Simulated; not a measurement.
# Cost against accuracy in the optics of SnSe2, part 2 of 2

Settings are changed, step by step, from a base run on SnSe2.

DFT, PBE, plane-wave PAW, default files, scalar-relativistic, independent-particle optical response without local fields.

So far, electronic dielectric constant ε∞, mean over x, y and z (by symmetry where fewer were run): step 2 (spectrum) 11.5.

### Step 6. Scissors of 1.6 eV

File input.yaml:

```yaml
crystal:
  lattice:
    - [3.811, 0.0, 0.0]
    - [-1.9055, 3.3004228138, 0.0]
    - [0.0, 0.0, 6.136]
  atoms:
    - { symbol: Sn, position: [0.0, 0.0, 0.0] }
    - { symbol: Se, position: [0.6666666667, 0.3333333333, 0.751] }
    - { symbol: Se, position: [0.3333333333, 0.6666666667, 0.249] }
kpoints:
  mp_grid: { grid: [7, 7, 4] }
scf:
  occupations: { method: fixed }
hamiltonian:
  xc: pbe
  pseudopotentials: { kind: paw }
output:
  optics:
    e_range: [0, 14]
    de: 0.05
    sigma: 0.1
    scissors: 1.6
    nscf_kmesh: { grid: [9, 9, 4] }
    bands: { spectra_wanted_up_to: 14 }
```

Run with:

```
dft run input.yaml --threads 4 --pin off --max-ram 8192MiB --backend cpu --events-out ev --progress --plain --runs-dir out
```

Numbers of over 12 decimals in the logs are rounded to 6 here.

Output:

```text
[...]
Crystal: 3 atoms, lattice volume = 77.178 Å³
Basis set: ecut = 420 eV, 1485 PW (Γ)
Bands: 28, of which v1, the nominal top of the filled ones, is band 23 counted from 1 (22 counted from 0)
[...]
k-points: 28 of 196
[...]
SCF 1 converged in 9 iterations: F = -16963.270390 eV  dr2 = 1.03e-12
[...]
SCF converged after 9 iterations
Free energy (F): -16963.270390 eV
[...]
Fermi energy:    8.106149 eV
[...]
(head of the table of spectra)
# eps_inf(xx yy zz) = 8.590836 8.590836 8.001339
# eps_inf_bands = all
# eps_inf_summed_bands(xx yy zz) = 8.500497 8.500497 7.909375
# eps_inf_completed(xx yy zz) = 8.590836 8.590836 8.001339
# k_sum = mesh_cells
# eps2_relative_error = 0.0009
# eps_inf_relative_error = 0.0039
# f_sum_n_eff(xx yy zz) = 18.322660 18.322660 18.249635 of n_electrons = 46.000000
# f_sum_n_eff_momentum_only(xx yy zz) = 16.185691 16.185691 16.041203
# n_bands = 45
# n_bands_set_by = photon_energy
# valid_up_to_ev = 21.058683
# evaluated_top_ev = 72.000000
# all_electron_strengths = true
# band_completion = completed
# lanczos_steps = 6
# wanted_up_to_ev = 14.000000
# change_inside_cells = 0.0001 (estimated)
```

Run time: 100 s. Hardware: 4 threads of AMD EPYC (Zen 3), shared host; peak memory 1 GiB; 6.4 min of CPU time.

Numbers from this step:

- electronic dielectric constant ε∞, mean over x, y and z (by symmetry where fewer were run): 8.394
- absorption onset, first axis (α over 10⁴ cm⁻¹, or the direct gap if that lies higher): 2.826 eV
- main peak of Im epsilon, first axis: 5.467 eV
- photocurrent from vertical transitions in a film 500 nm thick on a perfect mirror (two passes), AM1.5G, no front reflection, all carriers collected: 3.056 mA/cm²
- least direct gap on the mesh: 2.704 eV
- bands summed: 45
- spectra valid up to: 21.06 eV
- electrons in the f-sum: 18.32

The runs together, line E ∥ x or y. Table of Im ε, E ∥ x or y by photon energy; read off at these points:

```csv
photon energy (eV),base run,scissors of 1.6 eV
1.000,7.0e-5,0
1.250,0.374,0
1.500,2.37,0
1.750,3.83,0
2.000,5.27,0
2.250,6.43,0
2.450,7.32,0
2.500,7.20,0
2.750,6.08,0.0278
3.000,5.96,1.80
3.250,13.2,3.17
3.500,16.8,4.73
3.750,17.6,6.05
3.850,19.1,6.43
4.000,17.6,7.29
4.250,16.5,6.66
4.500,14.8,5.27
4.750,16.1,8.76
5.000,17.4,17.4
5.250,13.0,16.1
5.450,10.4,19.1
5.500,9.95,19.0
5.750,11.2,16.4
6.000,8.51,15.4
6.250,6.00,15.4
6.500,5.47,16.9
6.750,5.49,15.1
7.000,3.99,11.0
7.250,3.13,10.9
7.500,2.59,9.93
7.750,2.64,6.72
8.000,3.58,5.43
8.250,4.36,5.62
8.450,5.70,4.91
8.500,5.63,4.57
8.750,4.05,3.46
9.000,3.42,2.70
9.250,3.09,2.58
9.500,2.73,3.16
9.750,2.39,3.85
10.000,2.08,5.54
10.250,1.86,4.65
10.500,1.74,3.52
10.750,1.66,3.34
11.000,1.57,2.88
11.250,1.40,2.52
11.500,1.29,2.21
11.750,1.13,1.94
12.000,1.04,1.75
12.250,0.962,1.73
12.500,0.986,1.57
12.750,0.944,1.50
13.000,0.923,1.32
13.250,0.949,1.20
13.500,0.898,1.08
13.750,0.867,0.976
14.000,0.816,0.989
```

ε∞ goes from 11.5 to 8.39, the least direct gap goes from 1.10 to 2.70 eV, the onset goes from 1.27 to 2.83 eV and the main peak goes from 3.87 to 5.47 eV, at about the same cost.

### Step 7. Scissors of 2 eV

Edit input.yaml of step 6 so:

```diff
@@ -21,3 +21,3 @@
     sigma: 0.1
-    scissors: 1.6
+    scissors: 2.0
     nscf_kmesh: { grid: [9, 9, 4] }
```

Output:

```text
[...]
Crystal: 3 atoms, lattice volume = 77.178 Å³
Basis set: ecut = 420 eV, 1485 PW (Γ)
Bands: 28, of which v1, the nominal top of the filled ones, is band 23 counted from 1 (22 counted from 0)
[...]
k-points: 28 of 196
[...]
SCF 1 converged in 9 iterations: F = -16963.270390 eV  dr2 = 1.03e-12
[...]
SCF converged after 9 iterations
Free energy (F): -16963.270390 eV
[...]
Fermi energy:    8.106149 eV
[...]
(head of the table of spectra)
# eps_inf(xx yy zz) = 8.102577 8.102577 7.539904
# eps_inf_bands = all
# eps_inf_summed_bands(xx yy zz) = 8.009994 8.009994 7.445468
# eps_inf_completed(xx yy zz) = 8.102577 8.102577 7.539904
# k_sum = mesh_cells
# eps2_relative_error = 0.0009
# eps_inf_relative_error = 0.0039
# f_sum_n_eff(xx yy zz) = 18.118142 18.118142 18.036606 of n_electrons = 46.000000
# f_sum_n_eff_momentum_only(xx yy zz) = 16.099751 16.099751 15.946289
# n_bands = 44
# n_bands_set_by = photon_energy
# valid_up_to_ev = 20.793702
# evaluated_top_ev = 71.300000
# all_electron_strengths = true
# band_completion = completed
# lanczos_steps = 6
# wanted_up_to_ev = 14.000000
# change_inside_cells = 0.0001 (estimated)
```

Run time: 99 s. Hardware: 4 threads; peak memory 1 GiB.

Read-outs, printed or worked out from the files:

```
electronic dielectric constant ε∞, mean over x, y and z (by symmetry where fewer were run)                                                          : 7.915
absorption onset, first axis (α over 10⁴ cm⁻¹, or the direct gap if that lies higher)                                                               : 3.219 eV
main peak of Im epsilon, first axis                                                                                                                 : 5.867 eV
photocurrent from vertical transitions in a film 500 nm thick on a perfect mirror (two passes), AM1.5G, no front reflection, all carriers collected : 1.058 mA/cm²
least direct gap on the mesh                                                                                                                        : 3.104 eV
bands summed                                                                                                                                        : 44
spectra valid up to                                                                                                                                 : 20.79 eV
electrons in the f-sum                                                                                                                              : 18.12
```

The Im ε, E ∥ x or y has structure finer than the step of the table below, so its rows give means over 0.5 eV, whole bins alone (the curve runs from 0 to 14 eV). Peaks (eV: height): base run 3.85: 19.1, 5.00: 17.4, 8.45: 5.70; scissors of 2 eV 5.85: 19.1, 7.00: 17.4, 10.45: 5.70.

The runs together, line E ∥ x or y. The Im ε, E ∥ x or y by photon energy; means over each step:

```
photon energy (eV)  base run  scissors of 2 eV
               0.5         0                 0
               1.0    0.0342                 0
               1.5      2.27                 0
               2.0      5.24                 0
               2.5      6.88                 0
               3.0      7.09            0.0342
               3.5      16.4              2.27
               4.0      17.6              5.24
               4.5      15.5              6.88
               5.0      16.1              7.09
               5.5      11.0              16.4
               6.0      8.60              17.6
               6.5      5.58              15.5
               7.0      4.14              16.1
               7.5      2.69              11.0
               8.0      3.46              8.60
               8.5      5.04              5.58
               9.0      3.48              4.14
               9.5      2.73              2.69
              10.0      2.10              3.46
              10.5      1.75              5.04
              11.0      1.55              3.48
              11.5      1.28              2.73
              12.0      1.04              2.10
              12.5     0.973              1.75
              13.0     0.932              1.55
              13.5     0.906              1.28
```

ε∞ goes from 11.5 to 7.92, the least direct gap goes from 1.10 to 3.10 eV, the onset goes from 1.27 to 3.22 eV and the main peak goes from 3.87 to 5.87 eV, at about the same cost.

### Step 8. Runs side by side

Times are for 4 threads of AMD EPYC (Zen 3), shared host. The series side by side:

```csv
no.,run,least direct gap on the mesh (eV),"absorption onset, first axis (α over 10⁴ cm⁻¹, or the direct gap if that lies higher) (eV)","electronic dielectric constant ε∞, mean over x, y and z (by symmetry where fewer were run)","main peak of Im epsilon, first axis (eV)",time,memory (GiB)
1,spectrum,1.104,1.275,11.51,3.867,1.7 min,1.0
2,scissors of 0.4 eV,1.504,1.658,10.46,4.267,1.7 min,1.0
3,scissors of 0.8 eV,1.904,2.047,9.630,4.667,99 s,1.0
4,scissors of 1.2 eV,2.304,2.434,8.957,5.067,1.7 min,1.0
5,scissors of 1.6 eV,2.704,2.826,8.394,5.467,100 s,1.0
6,scissors of 2 eV,3.104,3.219,7.915,5.867,99 s,1.0
```

### Step 9. Summary of results

* electronic dielectric constant ε∞, mean over x, y and z (by symmetry where fewer were run) (independent particles): 11.5
* absorption onset, first axis (α over 10⁴ cm⁻¹, or the direct gap if that lies higher): 1.27 eV
* main peak of Im epsilon, first axis: 3.87 eV
* photocurrent from vertical transitions in a film 500 nm thick on a perfect mirror (two passes), AM1.5G, no front reflection, all carriers collected: 37.6 mA/cm²

In words: ε∞ moves most in “scissors of 2 eV” (-31 %), “scissors of 1.6 eV” (-27 %) and “scissors of 1.2 eV” (-22 %). The absorption coefficient passes 10⁴ cm⁻¹ at 1.27 eV, in the infrared, so it absorbs across the visible. Across the runs of step 8 the least direct gap on the mesh runs from 1.10 eV (spectrum) to 3.10 eV (scissors of 2 eV). Excitons and phonon-assisted transitions are missing, and so are local fields; PBE gaps are as a rule too small, which pulls the onset down and ε∞ up. In the base run ε includes the program's bounded estimate of what the bands above those summed add. Spin-orbit coupling is left out although heavy atoms are present.

[Logs are printed without paths, hosts, clocks, repeated set-up lines and the standing remarks that a program may print on its own settings, such as how far it seeks lower states.]

[Hosts, paths, dates, database ids (printed as entryN), source tags and the programs' standing remarks are cut or masked in the printed files.]
